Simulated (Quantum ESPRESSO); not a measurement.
# MgS (Niningerite) under uniaxial strain along [110]

How do the gap, the valleys and the masses of MgS (Niningerite) change under stress along [110]? The cell was relaxed beforehand at this level; its volume lies 4.3 % under that of the starting entry.

Main program and level: Quantum ESPRESSO 7.5; DFT LDA, scalar-relativistic, plane waves, GBRV ultrasoft pseudopotentials.

## Step 1: The starting structure

Symmetry: Fm-3m, No. 225, cubic system. The conventional cell has a = 5.128 Å, b = 5.128 Å, c = 5.128 Å, α = 90.00°, β = 90.00°, γ = 90.00°. Nearest to Mg lie 6 S at 2.56 Å. Nearest to S lie 6 Mg at 2.56 Å. Farther neighbours and most contacts between anions are not listed.

## Step 2: Ground state

The ground state of the cell from which the strained cells are made.

scf.in reads:

```
 &control
    calculation='scf',
    prefix='x',
    outdir='./tmp',
    pseudo_dir='./pseudo',
    tprnfor=.true.,
    tstress=.true.,
 /
 &system
    ibrav=0,
    nat=2,
    ntyp=2,
    ecutwfc=45.0,
    ecutrho=270.0,
    occupations='fixed',
    nbnd=10,
 /
 &electrons
    conv_thr=1.0d-12,
    mixing_beta=0.7,
    electron_maxstep=100,
 /
ATOMIC_SPECIES
 Mg     24.3050  Mg.upf
 S      32.0600  S.upf
CELL_PARAMETERS angstrom
     0.000000000    2.564087298    2.564087298
     2.564087298    0.000000000    2.564087298
     2.564087298    2.564087298    0.000000000
ATOMIC_POSITIONS crystal
 Mg     0.000000000   0.000000000   0.000000000
 S      0.500000000   0.500000000   0.500000000
K_POINTS automatic
 6 6 6 0 0 0
```

Started as:

```console
$ OMP_NUM_THREADS=1 mpirun -n 4 pw.x -nk 4 -in scf.in > scf.out
```

The log of the run:

```text
Program PWSCF v.7.5

     This program is part of the open-source Quantum ESPRESSO suite
     for quantum simulation of materials; please cite
         "P. Giannozzi et al., J. Phys.:Condens. Matter 21 395502 (2009);
         "P. Giannozzi et al., J. Phys.:Condens. Matter 29 465901 (2017);
         "P. Giannozzi et al., J. Chem. Phys. 152 154105 (2020);
     in publications or presentations arising from this work. More details at

     Message from routine setup:
[...]
Total force =     0.000000     Total SCF correction =     0.000000

     Computing stress (Cartesian axis) and pressure

          total   stress  (Ry/bohr**3)                   (kbar)     P=        0.07
   0.00000050   0.00000000   0.00000000            0.07        0.00        0.00
   0.00000000   0.00000050  -0.00000000            0.00        0.07       -0.00
  -0.00000000  -0.00000000   0.00000050           -0.00       -0.00        0.07

     Writing all to output data dir ./tmp/x.save/ :
     XML data file, charge density, pseudopotentials, collected wavefunctions

   JOB DONE.
[key lines of the parts left out:]
!    total energy              =    -149.37587163 Ry
convergence has been achieved in  12 iterations
```

Elapsed: 4.6 s, on 4 MPI ranks of Arm Neoverse N1, shared host; peak memory 0.08 GiB.

A gap read on the k-mesh alone can miss the band edges.

This step gave:

```yaml
free_energy: -2032.3623 eV
energy_per_atom: -1016.1811 eV
volume_per_atom: 16.86 Å³
pressure: 0.007000 GPa
gap_on_the_ground_state_mesh: 2.648 eV
```

At this level the gap is 2.65 eV on the k-mesh of the self-consistent run, which can miss the band edges.

## Step 3: Cell, strain +0 %

The unstrained member of the series.

Changes to scf.in since step 2:

```diff
@@ -14,7 +14,8 @@
     ecutrho=270.0,
-    occupations='fixed',
-    nbnd=10,
+    occupations='smearing',
+    smearing='gaussian',
+    degauss=0.001,
  /
  &electrons
-    conv_thr=1.0d-12,
+    conv_thr=1.0d-10,
     mixing_beta=0.7,
```

The log of the run:

```text
[banner, memory and clock lines left out]
Program PWSCF v.7.5

     Message from routine setup:
     using ibrav=0 with symmetry is DISCOURAGED, use correct ibrav instead

     G-vector sticks info

     bravais-lattice index     =            0
     lattice parameter (alat)  =       6.8525  a.u.
     unit-cell volume          =     227.5228 (a.u.)^3
     number of atoms/cell      =            2
     number of atomic types    =            2
[...]
Total force =     0.000000     Total SCF correction =     0.000000

     Computing stress (Cartesian axis) and pressure

          total   stress  (Ry/bohr**3)                   (kbar)     P=        0.10
   0.00000065  -0.00000000  -0.00000000            0.10       -0.00       -0.00
  -0.00000000   0.00000065  -0.00000000           -0.00        0.10       -0.00
  -0.00000000  -0.00000000   0.00000065           -0.00       -0.00        0.10

     XML data file, charge density, pseudopotentials, collected wavefunctions
[key lines of the parts left out:]
!    total energy              =    -149.37587163 Ry
the Fermi energy is     7.9091 ev
convergence has been achieved in   8 iterations
```

Run time: 4 s. Hardware: 4 MPI ranks; peak memory 0.08 GiB; 16 s of CPU time.

The pressure is 0.01 GPa.

The run ends at a pressure of 0.01 GPa.

## Step 4: Band edges, strain +0 %

The curvature is taken from levels at small steps around each extremum, in 13 directions and at two step lengths.

bands.in reads:

```
 &control
  verbosity = 'high'
    calculation='bands',
    prefix='x',
    outdir='./tmp',
    pseudo_dir='./pseudo',
 /
 &system
  nbnd = 16
    ibrav=0,
    nat=2,
    ntyp=2,
    ecutwfc=45.0,
    ecutrho=270.0,
    occupations='smearing',
    smearing='gaussian',
    degauss=0.001,
 /
 &electrons
  diago_full_acc = .true.
  diago_thr_init = 1.0d-9
    conv_thr=1.0d-10,
    mixing_beta=0.7,
    electron_maxstep=100,
 /
ATOMIC_SPECIES
 Mg     24.3050  Mg.upf
 S      32.0600  S.upf
CELL_PARAMETERS angstrom
     0.000000000    2.564087298    2.564087298
     2.564087298    0.000000000    2.564087298
     2.564087298    2.564087298    0.000000000
ATOMIC_POSITIONS crystal
 Mg     0.000000000   0.000000000   0.000000000
 S      0.500000000   0.500000000   0.500000000
K_POINTS crystal
 106
   0.000000000 -0.500000000 -0.500000000 1
   0.000000000 -0.483676513 -0.483676513 1
   0.016323487 -0.500000000 -0.483676513 1
   0.016323487 -0.483676513 -0.500000000 1
   0.011542448 -0.488457552 -0.476915104 1
  -0.011542448 -0.488457552 -0.500000000 1
   0.011542448 -0.476915104 -0.488457552 1
  -0.011542448 -0.500000000 -0.488457552 1
      [... 98 more points cut here ...]
```

Started as:

```console
$ OMP_NUM_THREADS=1 mpirun -n 4 pw.x -nk 4 -in bands.in > bands.out
```

The log of the run:

```text
[banner, memory and clock lines left out]
Program PWSCF v.7.5

     Atomic positions and unit cell read from directory:
     ./tmp/x.save/

     Message from routine setup:
     using ibrav=0 with symmetry is DISCOURAGED, use correct ibrav instead

     G-vector sticks info

     bravais-lattice index     =            0
     lattice parameter (alat)  =       6.8525  a.u.
     unit-cell volume          =     227.5228 (a.u.)^3
     number of atoms/cell      =            2
     number of atomic types    =            2
     number of electrons       =        16.00
[...]
k =-0.6840-0.0000 0.0000 (  1162 PWs)   bands (ev):

   -67.3759 -34.8161 -34.8118 -34.8118  -4.5113   2.0801   4.7457   4.7457
[...]
k =-0.7071 0.0231-0.0000 (  1162 PWs)   bands (ev):

[...]
k =-0.7071-0.0000 0.0231 (  1162 PWs)   bands (ev):

[...]
[... levels at further points cut ...]
          k = 0.0100-0.0100-0.0100 (  1175 PWs)   bands (ev):

   -67.3765 -34.8087 -34.8086 -34.8086  -6.3594   6.5273   6.5441   6.5441
    10.3887  14.3043  14.3162  14.3162  16.7446  16.7446  19.0266  19.8608

     XML data file, pseudopotentials, collected wavefunctions
```

It took 13 s on 4 MPI ranks; peak memory 0.08 GiB.

Principal masses from central differences at 0.008 and 0.03 1/Å; none where several bands meet, where no mass tensor could be fitted or where the gap at the point is too small for a parabola; 0.04 and 0.08 1/Å away from Γ, extrapolated to zero step, since the plane-wave count jumps with k. Band extrema:

```tsv
band	point	k1	k2	k3	valleys in the zone	degeneracy	E - E_VBM (eV)	direct gap there (eV)	m1 (m_e)	m2 (m_e)	m3 (m_e)	DOS mass of one valley (m_e)	conductivity mass (m_e)	non-parabolicity (1/eV)
conduction	X	0	0.5	0.5	3	1	2.648	4.451	0.284	0.284	0.529	0.35	0.336	-
valence	Γ	0	0	0	1	3	0	3.828	-	-	-	-	-	-
```

The gap is 2.648 eV. Spin–orbit coupling, left out, would remix the top valence bands.

## Step 5: Cell, strain -0.5 %

The strain along the axis is imposed. The two axes across it are adjusted in a few runs until their stresses vanish, with the ions relaxed where symmetry leaves them free; the last run is shown.

The cell differs from the one that the last finished run ended in (c 3.626 → 3.608 Å; other edges change by under 0.2 %).

Changes to scf.in since step 3:

```diff
@@ -27,5 +27,5 @@
 CELL_PARAMETERS angstrom
-     0.000000000    2.564087298    2.564087298
-     2.564087298    0.000000000    2.564087298
-     2.564087298    2.564087298    0.000000000
+    -0.007991604    2.559258466    2.566741195
+     2.559258466   -0.007991604    2.566741195
+     2.551266862    2.551266862    0.000000000
 ATOMIC_POSITIONS crystal
```

Started as:

```console
$ OMP_NUM_THREADS=1 mpirun -n 4 pw.x -nk 4 -in scf.in > scf.out
```

The log of the run:

```text
[banner, memory and clock lines left out]
Program PWSCF v.7.5

     Message from routine setup:
     using ibrav=0 with symmetry is DISCOURAGED, use correct ibrav instead

     G-vector sticks info

     bravais-lattice index     =            0
     lattice parameter (alat)  =       6.8496  a.u.
     unit-cell volume          =     226.8991 (a.u.)^3
     number of atoms/cell      =            2
     number of atomic types    =            2
[...]
Total force =     0.000000     Total SCF correction =     0.000000

     Computing stress (Cartesian axis) and pressure

          total   stress  (Ry/bohr**3)                   (kbar)     P=        2.42
   0.00002467   0.00002444  -0.00000000            3.63        3.60       -0.00
   0.00002444   0.00002467   0.00000000            3.60        3.63        0.00
  -0.00000000   0.00000000   0.00000009           -0.00        0.00        0.01

     XML data file, charge density, pseudopotentials, collected wavefunctions
[key lines of the parts left out:]
!    total energy              =    -149.37584065 Ry
the Fermi energy is     7.9772 ev
convergence has been achieved in   8 iterations
```

Wall time 7.2 s (4 MPI ranks); peak memory 0.21 GiB.

With a free strain of +0.12 % and +0.10 %, built into this cell, the stress on the free axes is gone.

## Step 6: Band edges, strain -0.5 %

bands.in reads:

```
 &control
  verbosity = 'high'
    calculation='bands',
    prefix='x',
    outdir='./tmp',
    pseudo_dir='./pseudo',
 /
 &system
  nbnd = 16
    ibrav=0,
    nat=2,
    ntyp=2,
    ecutwfc=45.0,
    ecutrho=270.0,
    occupations='smearing',
    smearing='gaussian',
    degauss=0.001,
 /
 &electrons
  diago_full_acc = .true.
  diago_thr_init = 1.0d-9
    conv_thr=1.0d-10,
    mixing_beta=0.7,
    electron_maxstep=100,
 /
ATOMIC_SPECIES
 Mg     24.3050  Mg.upf
 S      32.0600  S.upf
CELL_PARAMETERS angstrom
    -0.007991604    2.559258466    2.566741195
     2.559258466   -0.007991604    2.566741195
     2.551266862    2.551266862    0.000000000
ATOMIC_POSITIONS crystal
 Mg     0.000000000   0.000000000   0.000000000
 S      0.500000000   0.500000000   0.500000000
K_POINTS crystal
 159
   0.000000000  0.500000000  0.500000000 1
  -0.000050876  0.516292745  0.516241869 1
   0.016292745  0.499949124  0.516241869 1
   0.016340382  0.516340382  0.500000000 1
   0.011484736  0.511484736  0.522969472 1
  -0.011556686  0.511556686  0.500000000 1
   0.011518420  0.523075106  0.511484736 1
  -0.011590370  0.499966316  0.511484736 1
      [... 151 more points cut here ...]
```

Started as:

```console
$ OMP_NUM_THREADS=1 mpirun -n 4 pw.x -nk 4 -in bands.in > bands.out
```

The log of the run:

```text
[banner, memory and clock lines left out]
Program PWSCF v.7.5

     Atomic positions and unit cell read from directory:
     ./tmp/x.save/

     Message from routine setup:
     using ibrav=0 with symmetry is DISCOURAGED, use correct ibrav instead

     G-vector sticks info

     bravais-lattice index     =            0
     lattice parameter (alat)  =       6.8496  a.u.
     unit-cell volume          =     226.8991 (a.u.)^3
     number of atoms/cell      =            2
     number of atomic types    =            2
     number of electrons       =        16.00
[...]
k = 0.7312 0.0022-0.0000 (  1160 PWs)   bands (ev):

   -67.3382 -34.7787 -34.7745 -34.7741  -4.4811   2.0995   4.7547   4.7806
[...]
k = 0.7081 0.0253-0.0000 (  1160 PWs)   bands (ev):

[...]
k = 0.7081 0.0022 0.0231 (  1162 PWs)   bands (ev):

[...]
[... levels at further points cut ...]
          k = 0.0100-0.0100-0.0100 (  1167 PWs)   bands (ev):

   -67.3388 -34.7715 -34.7714 -34.7705  -6.3431   6.5303   6.5811   6.6030
    10.4436  14.2946  14.3241  14.4114  16.7597  16.8010  19.0647  19.8737

     XML data file, pseudopotentials, collected wavefunctions
```

Run time: 18 s. Hardware: 4 MPI ranks; peak memory 0.21 GiB.

Principal masses from central differences at 0.008 and 0.03 1/Å; none where several bands meet, where no mass tensor could be fitted or where the gap at the point is too small for a parabola; 0.04 and 0.08 1/Å away from Γ, extrapolated to zero step, since the plane-wave count jumps with k; none for the valence maximum, since another band lies close below it and the curvature changes within a few kT or between the two step lengths. Band extrema:

```tsv
band	point	k1	k2	k3	valleys in the zone	degeneracy	E - E_VBM (eV)	direct gap there (eV)	m1 (m_e)	m2 (m_e)	m3 (m_e)	DOS mass of one valley (m_e)	conductivity mass (m_e)	non-parabolicity (1/eV)
conduction	X	0	0.5	0.5	2	1	2.622	4.449	0.285	0.285	0.528	0.35	0.337	-
conduction	X	0.5	0.5	0	1	1	2.637	4.421	0.269	0.299	0.533	0.35	0.336	-
valence	Γ	0	0	0	1	1	0	3.823	-	-	-	-	-	-
```

The gap is 2.622 eV, -26 meV against the first member of the series.

## Step 7: Cell, strain +0.5 %

The cell differs from the one that the last finished run ended in (c 3.608 → 3.644 Å, α 60.2 → 59.9°, β 60.2 → 59.9°, γ 60.1 → 59.9°; other edges change by under 0.2 %).

Changes to scf.in since step 5:

```diff
@@ -27,5 +27,5 @@
 CELL_PARAMETERS angstrom
-    -0.007991604    2.559258466    2.566741195
-     2.559258466   -0.007991604    2.566741195
-     2.551266862    2.551266862    0.000000000
+     0.007862766    2.569044968    2.561642795
+     2.569044968    0.007862766    2.561642795
+     2.576907734    2.576907734    0.000000000
 ATOMIC_POSITIONS crystal
```

Started as:

```console
$ OMP_NUM_THREADS=1 mpirun -n 4 pw.x -nk 4 -in scf.in > scf.out
```

The log of the run:

```text
[banner, memory and clock lines left out]
Program PWSCF v.7.5

     Message from routine setup:
     using ibrav=0 with symmetry is DISCOURAGED, use correct ibrav instead

     G-vector sticks info

     bravais-lattice index     =            0
     lattice parameter (alat)  =       6.8558  a.u.
     unit-cell volume          =     228.1836 (a.u.)^3
     number of atoms/cell      =            2
     number of atomic types    =            2
[...]
Total force =     0.000000     Total SCF correction =     0.000000

     Computing stress (Cartesian axis) and pressure

          total   stress  (Ry/bohr**3)                   (kbar)     P=       -2.29
  -0.00002334  -0.00002356  -0.00000000           -3.43       -3.47       -0.00
  -0.00002356  -0.00002334   0.00000000           -3.47       -3.43        0.00
  -0.00000000  -0.00000000  -0.00000003           -0.00       -0.00       -0.00

     XML data file, charge density, pseudopotentials, collected wavefunctions
[key lines of the parts left out:]
!    total energy              =    -149.37584852 Ry
the Fermi energy is     8.4776 ev
convergence has been achieved in   8 iterations
```

It took 7.2 s on 4 MPI ranks; peak memory 0.21 GiB; 29 s of CPU time.

With a free strain of -0.11 % and -0.10 %, built into this cell, the stress on the free axes is gone.

## Step 8: Band edges, strain +0.5 %

bands.in reads:

```
 &control
  verbosity = 'high'
    calculation='bands',
    prefix='x',
    outdir='./tmp',
    pseudo_dir='./pseudo',
 /
 &system
  nbnd = 16
    ibrav=0,
    nat=2,
    ntyp=2,
    ecutwfc=45.0,
    ecutrho=270.0,
    occupations='smearing',
    smearing='gaussian',
    degauss=0.001,
 /
 &electrons
  diago_full_acc = .true.
  diago_thr_init = 1.0d-9
    conv_thr=1.0d-10,
    mixing_beta=0.7,
    electron_maxstep=100,
 /
ATOMIC_SPECIES
 Mg     24.3050  Mg.upf
 S      32.0600  S.upf
CELL_PARAMETERS angstrom
     0.007862766    2.569044968    2.561642795
     2.569044968    0.007862766    2.561642795
     2.576907734    2.576907734    0.000000000
ATOMIC_POSITIONS crystal
 Mg     0.000000000   0.000000000   0.000000000
 S      0.500000000   0.500000000   0.500000000
K_POINTS crystal
 159
   0.000000000  0.500000000  0.500000000 1
   0.000050056  0.516355048  0.516405104 1
   0.016355048  0.500050056  0.516405104 1
   0.016307925  0.516307925  0.500000000 1
   0.011600160  0.511600160  0.523200321 1
  -0.011529371  0.511529371  0.500000000 1
   0.011566839  0.523096210  0.511600160 1
  -0.011496049  0.500033321  0.511600160 1
      [... 151 more points cut here ...]
```

Started as:

```console
$ OMP_NUM_THREADS=1 mpirun -n 4 pw.x -nk 4 -in bands.in > bands.out
```

The log of the run:

```text
[banner, memory and clock lines left out]
Program PWSCF v.7.5

     Atomic positions and unit cell read from directory:
     ./tmp/x.save/

     Message from routine setup:
     using ibrav=0 with symmetry is DISCOURAGED, use correct ibrav instead

     G-vector sticks info

     bravais-lattice index     =            0
     lattice parameter (alat)  =       6.8558  a.u.
     unit-cell volume          =     228.1836 (a.u.)^3
     number of atoms/cell      =            2
     number of atomic types    =            2
     number of electrons       =        16.00
[...]
k = 0.7292-0.0022 0.0000 (  1162 PWs)   bands (ev):

   -67.4157 -34.8559 -34.8514 -34.8512  -4.5425   2.0599   4.7099   4.7352
[...]
k = 0.7061 0.0209 0.0000 (  1162 PWs)   bands (ev):

[...]
k = 0.7061-0.0022 0.0231 (  1162 PWs)   bands (ev):

[...]
[... levels at further points cut ...]
          k = 0.0100-0.0100-0.0100 (  1191 PWs)   bands (ev):

   -67.4163 -34.8490 -34.8481 -34.8479  -6.3765   6.4850   6.4936   6.5333
    10.3294  14.2218  14.2995  14.3200  16.6877  16.7272  18.9841  19.7856

     XML data file, pseudopotentials, collected wavefunctions
```

Wall time 19 s (4 MPI ranks); peak memory 0.21 GiB; 77 s of CPU time.

Principal masses from central differences at 0.008 and 0.03 1/Å; none where several bands meet, where no mass tensor could be fitted or where the gap at the point is too small for a parabola; 0.04 and 0.08 1/Å away from Γ, extrapolated to zero step, since the plane-wave count jumps with k; none for the valence maximum, since another band lies close below it and the curvature changes within a few kT or between the two step lengths. Band extrema:

```tsv
band	point	k1	k2	k3	valleys in the zone	degeneracy	E - E_VBM (eV)	direct gap there (eV)	m1 (m_e)	m2 (m_e)	m3 (m_e)	DOS mass of one valley (m_e)	conductivity mass (m_e)	non-parabolicity (1/eV)
conduction	X	0	0.5	0.5	2	1	2.614	4.427	0.284	0.284	0.53	0.35	0.336	-
conduction	X	0.5	0.5	0	1	1	2.596	4.394	0.272	0.3	0.525	0.35	0.337	-
valence	Γ	0	0	0	1	1	0	3.769	-	-	-	-	-	-
```

The gap is 2.596 eV, -52 meV against the first member of the series.

## Step 9: Cell, strain -1 %

The cell differs from the one that the last finished run ended in (c 3.644 → 3.590 Å, α 59.9 → 60.3°, β 59.9 → 60.3°, γ 59.9 → 60.2°; other edges change by under 0.2 %).

Changes to scf.in since step 7:

```diff
@@ -27,5 +27,5 @@
 CELL_PARAMETERS angstrom
-     0.007862766    2.569044968    2.561642795
-     2.569044968    0.007862766    2.561642795
-     2.576907734    2.576907734    0.000000000
+    -0.015983112    2.554429537    2.569223130
+     2.554429537   -0.015983112    2.569223130
+     2.538446425    2.538446425    0.000000000
 ATOMIC_POSITIONS crystal
```

Started as:

```console
$ OMP_NUM_THREADS=1 mpirun -n 4 pw.x -nk 4 -in scf.in > scf.out
```

The log of the run:

```text
[banner, memory and clock lines left out]
Program PWSCF v.7.5

     Message from routine setup:
     using ibrav=0 with symmetry is DISCOURAGED, use correct ibrav instead

     G-vector sticks info

     bravais-lattice index     =            0
     lattice parameter (alat)  =       6.8465  a.u.
     unit-cell volume          =     226.2556 (a.u.)^3
     number of atoms/cell      =            2
     number of atomic types    =            2
[...]
Total force =     0.000000     Total SCF correction =     0.000000

     Computing stress (Cartesian axis) and pressure

          total   stress  (Ry/bohr**3)                   (kbar)     P=        4.88
   0.00004971   0.00004937  -0.00000000            7.31        7.26       -0.00
   0.00004937   0.00004971   0.00000000            7.26        7.31        0.00
   0.00000000   0.00000000   0.00000005            0.00        0.00        0.01

     XML data file, charge density, pseudopotentials, collected wavefunctions
[key lines of the parts left out:]
!    total energy              =    -149.37575385 Ry
the Fermi energy is     8.5949 ev
convergence has been achieved in   8 iterations
```

Wall time 7 s (4 MPI ranks); peak memory 0.21 GiB; 27 s of CPU time.

With a free strain of +0.25 % and +0.20 %, built into this cell, the stress on the free axes is gone.

(Continued in part 2 of 3.)

[Launcher and loader lines and one remark on files are left out of these logs.]

[Logs are printed without paths, hosts, clocks, repeated set-up lines and the standing remarks that a program may print on its own settings, such as how far it seeks lower states.]

[Hosts, paths, dates, database ids (printed as entryN), source tags and the programs' standing remarks are cut or masked in the printed files.]
